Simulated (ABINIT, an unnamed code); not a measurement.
# How the form of the self-energy moves the gap of F (C2/c), part 2 of 2

Aim: compare treatments of exchange, screening and correlation for the gap of F (C2/c).

ABINIT 10.8.3; LDA and many-body steps on it, plane waves. Known limits of the many-body steps: not at the basis limit; coarse k mesh.

So far. Step 5 (G0W0, Engel-Farid plasmon pole): Against G0W0 in ABINIT (4×4×2 mesh, 49 bands, screening to 114.3 eV, Godby-Needs plasmon pole), the gap moves by +0.284 eV. Step 6 (G0W0, Hybertsen-Louie plasmon pole): Against G0W0 in ABINIT (4×4×2 mesh, 49 bands, screening to 114.3 eV, Godby-Needs plasmon pole), the gap moves by +1.349 eV.

**7. One-shot COHSEX**

This step: one-shot COHSEX on LDA, plane waves, norm-conserving pseudopotentials.

run.abi reads:

```
acell 3*1.0 Angstrom
rprim 
  2.556322424600 -1.584027248600 -0.000000000000
  2.556322424600 1.584027248600 -0.000000000000
  -0.562110604000 -0.000000000000 6.597708898900
ntypat 1
znucl 9
natom 4
typat 1 1 1 1
xred 
  0.595832880000 0.915335970000 0.597955500000
  0.084664030000 0.404167120000 0.902044500000
  0.404167120000 0.084664030000 0.402044500000
  0.915335970000 0.595832880000 0.097955500000
pp_dirpath "pseudos"
pseudos "F.upf"
ecut 36
ngkpt 4 4 2
nshiftk 1
shiftk 0 0 0
kptopt 1
chksymbreak 0
istwfk *1
occopt 1
irdwfk 1
optdriver 4
nband 49
gwcalctyp 7
ecutsigx 36
symsigma 1
nkptgw 1
kptgw 
  0.0000000000 0.0000000000 0.0000000000
bdgw 
  13 16
ecuteps 4.2
irdscr 1
indata_prefix "in"
outdata_prefix "out"
tmpdata_prefix "tmp"
```

The run is started by

```sh
$ OMP_NUM_THREADS=1 mpirun -n 4 abinit run.abi > log
```

What it wrote:

```text
.Version 10.8.3 of ABINIT. v10.8.2 released Aug 2026.

 Symmetries : space group C2/c (# 15); Bravais mC (1-face-center monocl.)
[... echo of the input left out ...]
== DATASET  1 ==================================================================
-   mpi_nproc: 4, omp_nthreads: 1 (-1 if OMP is not activated)

--- !DatasetInfo
iteration_state: {dtset: 1, }
dimensions: {natom: 4, nkpt: 14, mband: 49, nsppol: 1, nspinor: 1, nspden: 1, mpw: 3742, }
cutoff_energies: {ecut:  36.0, pawecutdg:  -1.0, }
[...]
14  -4.080 -23.618 -32.282   4.188   1.000   0.000 -28.095  -4.476  -8.557
       15  -1.732 -22.265 -15.379  -3.791   1.000   0.000 -19.170   3.095   1.362
       16  -0.609 -24.172 -16.310  -4.197   1.000   0.000 -20.506   3.665   3.056

== END DATASET(S) ==============================================================
================================================================================

 -outvars: echo values of variables after computation  --------
           etotal      0.0000000000E+00
            nband          49
             nkpt          14
          spgroup          15
 [... the other variables as echoed above ...]

 Calculation completed.
```

This step gave:

```yaml
quasiparticle_gap_on_the_points_computed: 9.919 eV
starting_gap_on_the_mesh: 2.348 eV
k_of_the_valence_top: 0, 0, 0
k_of_the_conduction_bottom: 0, 0, 0
least_direct_quasiparticle_gap_on_the_computed_points: 9.919 eV
```

Against G0W0 in ABINIT (4×4×2 mesh, 49 bands, screening to 114.3 eV, Godby-Needs plasmon pole), the gap moves by +1.645 eV.

**8. One-shot Hartree-Fock**

This step: one-shot Hartree-Fock on LDA, plane waves, norm-conserving pseudopotentials.

Edit run.abi of step 7 so:

```diff
@@ -26,4 +26,4 @@
 optdriver 4
-nband 49
-gwcalctyp 7
+nband 18
+gwcalctyp 5
 ecutsigx 36
@@ -35,4 +35,4 @@
   13 16
-ecuteps 4.2
-irdscr 1
+ixc_sigma 40
+fftgw 31
 indata_prefix "in"
```

What it wrote:

```text
.Version 10.8.3 of ABINIT. v10.8.2 released Aug 2026.

 Symmetries : space group C2/c (# 15); Bravais mC (1-face-center monocl.)
[... echo of the input left out ...]
== DATASET  1 ==================================================================
-   mpi_nproc: 4, omp_nthreads: 1 (-1 if OMP is not activated)

--- !DatasetInfo
iteration_state: {dtset: 1, }
dimensions: {natom: 4, nkpt: 14, mband: 18, nsppol: 1, nspinor: 1, nspden: 1, mpw: 3742, }
cutoff_energies: {ecut:  36.0, pawecutdg:  -1.0, }
[...]
14  -4.080 -23.618 -32.282   0.000   1.000   0.000 -32.282  -8.664 -12.745
       15  -1.732 -22.265 -15.379   0.000   1.000   0.000 -15.379   6.886   5.154
       16  -0.609 -24.172 -16.310   0.000   1.000   0.000 -16.310   7.862   7.253

== END DATASET(S) ==============================================================
================================================================================

 -outvars: echo values of variables after computation  --------
           etotal      0.0000000000E+00
            nband          18
             nkpt          14
          spgroup          15
 [... the other variables as echoed above ...]

 Calculation completed.
```

This step gave:

| Property | Result |
| --- | --- |
| quasiparticle gap on the points computed | 17.90 eV |
| starting gap on the mesh | 2.348 eV |
| k of the valence top | 0, 0, 0 |
| k of the conduction bottom | 0, 0, 0 |
| least direct quasiparticle gap on the computed points | 17.90 eV |

Against G0W0 in ABINIT (4×4×2 mesh, 49 bands, screening to 114.3 eV, Godby-Needs plasmon pole), the gap moves by +9.625 eV.

**9. Screening, 4×4×2 mesh, 49 bands, screening to 114.3 eV**

This step: RPA screening on LDA, plane waves, norm-conserving pseudopotentials.

Edit run.abi of step 8 so:

```diff
@@ -25,14 +25,14 @@
 irdwfk 1
-optdriver 4
-nband 18
-gwcalctyp 5
-ecutsigx 36
-symsigma 1
-nkptgw 1
-kptgw 
-  0.0000000000 0.0000000000 0.0000000000
-bdgw 
-  13 16
-ixc_sigma 40
-fftgw 31
+optdriver 3
+nband 49
+ecuteps 4.2
+inclvkb 2
+awtr 1
+symchi 1
+gwcalctyp 2
+nfreqre 16
+freqremax 40 eV
+nfreqim 8
+spmeth 1
+nomegasf 120
 indata_prefix "in"
```

What it wrote:

```text
.Version 10.8.3 of ABINIT. v10.8.2 released Aug 2026.

 Symmetries : space group C2/c (# 15); Bravais mC (1-face-center monocl.)
[... echo of the input left out ...]
== DATASET  1 ==================================================================
-   mpi_nproc: 4, omp_nthreads: 1 (-1 if OMP is not activated)

--- !DatasetInfo
iteration_state: {dtset: 1, }
dimensions: {natom: 4, nkpt: 14, mband: 49, nsppol: 1, nspinor: 1, nspden: 1, mpw: 3742, }
cutoff_energies: {ecut:  36.0, pawecutdg:  -1.0, }
electrons: {nelect:   2.80000000E+01, charge:   0.00000000E+00, occopt:   1.00000000E+00, tsmear:   1.00000000E-02, }

 SCREENING: Calculation of the susceptibility and dielectric matrices

 Based on a program developped by R.W. Godby, V. Olevano, G. Onida, and L. Reining.
 Incorporated in ABINIT by V. Olevano, G.-M. Rignanese, and M. Torrent.
.Using double precision arithmetic ; gwpc =  8

[... cell and pseudopotentials left out ...]
--------------------------------------------------------------------------------

 ==== K-mesh for the wavefunctions ====
 Number of points in the irreducible wedge :    14
[... list of points left out ...]
 Together with  4 symmetry operations and time-reversal symmetry
 yields    32 points in the full Brillouin Zone.

 ==== Q-mesh for the screening function ====
 Number of points in the irreducible wedge :    14
[... list of points left out ...]
 Together with  4 symmetry operations and time-reversal symmetry
 yields    32 points in the full Brillouin Zone.

 setmesh: FFT mesh size selected  =    24x   24x   48
          total number of points  =        27648

 vcoul_init : cutoff-mode = AUXILIARY_FUNCTION
 q-points for optical limit:   1
     1)      0.000010    0.000020    0.000030

- screening: taking advantage of time-reversal symmetry
- Maximum band index for partially occupied states nbvw = 14
- Remaining bands to be divided among processors   nbcw = 35
- Number of bands treated by each node ~8

 Number of electrons calculated from density =   28.0000; Expected =   28.0000
 average of density, n =  0.077653
 r_s =    1.4541
 omega_plasma =   26.8804 [eV]

 calculating chi0 at frequencies [eV] :
  1    0.000000E+00    0.000000E+00
  2    2.666667E+00    0.000000E+00
  3    5.333333E+00    0.000000E+00
[...]
23    0.000000E+00    6.845968E+01
 24    0.000000E+00    9.639197E+01

--------------------------------------------------------------------------------
  q-point number  1        q = ( 0.000000, 0.000000, 0.000000) [r.l.u.]
--------------------------------------------------------------------------------
[... chi0 elements left out ...]
  [... further frequencies ...]

 No. of calculated frequencies >  15, stop printing
 For q-point:  0.000010 0.000020 0.000030
  dielectric constant =   2.0642
  dielectric constant without local fields =   2.3524

  Average fulfillment of the sum rule on Im[epsilon] for q-point    1 :     36.56  [%]
[... wings left out ...]
  q-point number  2        q = ( 0.250000, 0.000000, 0.000000) [r.l.u.]
--------------------------------------------------------------------------------
[... chi0 elements left out ...]
  [... further frequencies ...]

 No. of calculated frequencies >  15, stop printing
  Average fulfillment of the sum rule on Im[epsilon] for q-point    2 :     40.13  [%]

 [... 12 further q-points ...]
```

This step gave:

- ε∞ with local fields, on this mesh, along the program's q direction: 2.064
- the same without local fields: 2.352
- plasma frequency: 26.88 eV
- plane waves in the screening matrix: 155

**10. G0W0, contour deformation**

This step: G0W0 on LDA, plane waves, norm-conserving pseudopotentials.

Edit run.abi of step 9 so:

```diff
@@ -25,14 +25,14 @@
 irdwfk 1
-optdriver 3
+optdriver 4
 nband 49
+gwcalctyp 2
+ecutsigx 36
+symsigma 1
+nkptgw 1
+kptgw 
+  0.0000000000 0.0000000000 0.0000000000
+bdgw 
+  13 16
 ecuteps 4.2
-inclvkb 2
-awtr 1
-symchi 1
-gwcalctyp 2
-nfreqre 16
-freqremax 40 eV
-nfreqim 8
-spmeth 1
-nomegasf 120
+irdscr 1
 indata_prefix "in"
```

What it wrote:

```text
.Version 10.8.3 of ABINIT. v10.8.2 released Aug 2026.

 Symmetries : space group C2/c (# 15); Bravais mC (1-face-center monocl.)
[... echo of the input left out ...]
== DATASET  1 ==================================================================
-   mpi_nproc: 4, omp_nthreads: 1 (-1 if OMP is not activated)

--- !DatasetInfo
iteration_state: {dtset: 1, }
dimensions: {natom: 4, nkpt: 14, mband: 49, nsppol: 1, nspinor: 1, nspden: 1, mpw: 3742, }
cutoff_energies: {ecut:  36.0, pawecutdg:  -1.0, }
[...]
14  -4.080 -23.618 -32.282   5.690   0.640  -0.562 -25.522  -1.904  -5.984
[...]
16  -0.609 -24.172 -16.310  -3.101   0.500  -1.000 -21.792   2.380   1.771
       16   0.000   0.000   0.000  -0.075   0.000   0.000  -0.038  -0.038  -0.038

== END DATASET(S) ==============================================================
================================================================================

 -outvars: echo values of variables after computation  --------
           etotal      0.0000000000E+00
            nband          49
             nkpt          14
          spgroup          15
 [... the other variables as echoed above ...]

 Calculation completed.
```

Numbers from this step:

```
G0W0 gap on the points computed              : 7.328 eV
starting gap on the mesh                     : 2.348 eV
k of the valence top                         : 0, 0, 0
k of the conduction bottom                   : 0, 0, 0
least direct G0W0 gap on the computed points : 7.328 eV
```

Against G0W0 in ABINIT (4×4×2 mesh, 49 bands, screening to 114.3 eV, Godby-Needs plasmon pole), the gap moves by −0.946 eV.

**11. The runs together**

| run | mesh | bands | screening cutoff (eV) | DFT gap (eV) | gap on the mesh (eV) | direct (eV) | ε∞ used |
| --- | --- | --- | --- | --- | --- | --- | --- |
| G0W0, Godby-Needs plasmon pole | 4×4×2 | 49 | 114.3 | 2.348 | 8.274 | 8.274 | 2.06 |
| G0W0, Engel-Farid plasmon pole | 4×4×2 | 49 | 114.3 | 2.348 | 8.558 | 8.558 | 2.06 |
| G0W0, Hybertsen-Louie plasmon pole | 4×4×2 | 49 | 114.3 | 2.348 | 9.623 | 9.623 | 2.06 |
| one-shot COHSEX | 4×4×2 | 49 | 114.3 | 2.348 | 9.919 | 9.919 | 2.06 |
| one-shot Hartree-Fock | 4×4×2 | - | - | 2.348 | 17.899 | 17.899 | - |
| G0W0, contour deformation | 4×4×2 | 49 | 114.3 | 2.348 | 7.328 | 7.328 | 2.06 |

**12. Outcome**

| Item | Value |
| --- | --- |
| G0W0, Godby-Needs plasmon pole | 8.274 eV |
| G0W0, Engel-Farid plasmon pole | 8.558 eV |
| G0W0, Hybertsen-Louie plasmon pole | 9.623 eV |
| one-shot COHSEX | 9.919 eV |
| one-shot Hartree-Fock | 17.899 eV |
| G0W0, contour deformation | 7.328 eV |
| known limits | not at the basis limit; coarse k mesh |

What this shows: G0W0, Engel-Farid plasmon pole: +0.284 eV against G0W0, Godby-Needs plasmon pole. G0W0, Hybertsen-Louie plasmon pole: +1.349 eV against G0W0, Godby-Needs plasmon pole. One-shot COHSEX: +1.645 eV against G0W0, Godby-Needs plasmon pole. One-shot Hartree-Fock: +9.625 eV against G0W0, Godby-Needs plasmon pole. G0W0, contour deformation: −0.946 eV against G0W0, Godby-Needs plasmon pole. Bare exchange alone opens the gap to 17.90 eV; against G0W0, correlation takes back 9.62 eV. Static COHSEX lies above G0W0: it lacks the factor Z and overstates the Coulomb hole of the filled states. Bands and cutoff are finite, so the gap is not at the basis limit. The miss can reach some tenths of an eV and take either sign; the mesh is an error of its own. In the G0W0 runs levels were corrected at 1 k point alone, so a gap called «on the mesh» is the least over those, and an edge elsewhere would be missed. The 4×4×2 mesh is coarse for this cell, which bears on the long-range parts of exchange and screening.

[Paths, hosts, dates, memory and timing lines, banners, echoed tables and standing remarks are left out of the program output.]

[Logs are printed without paths, hosts, clocks, repeated set-up lines and the standing remarks that a program may print on its own settings, such as how far it seeks lower states.]

[Runs of the session that timed out or met a known fault of the program may be left out.]

[Hosts, paths, dates, database ids (printed as entryN), source tags and the programs' standing remarks are cut or masked in the printed files.]

[G0W0 gaps are taken among the corrected bands and points alone; a level outside them can change the order at an edge.]

[Where the unnamed code stands beside ABINIT at settings called matched, ABINIT's density can come from a denser mesh and the files from another edition; pairs whose starting gaps differed by over 0.03 eV were left out, so agreement reads better than it is.]
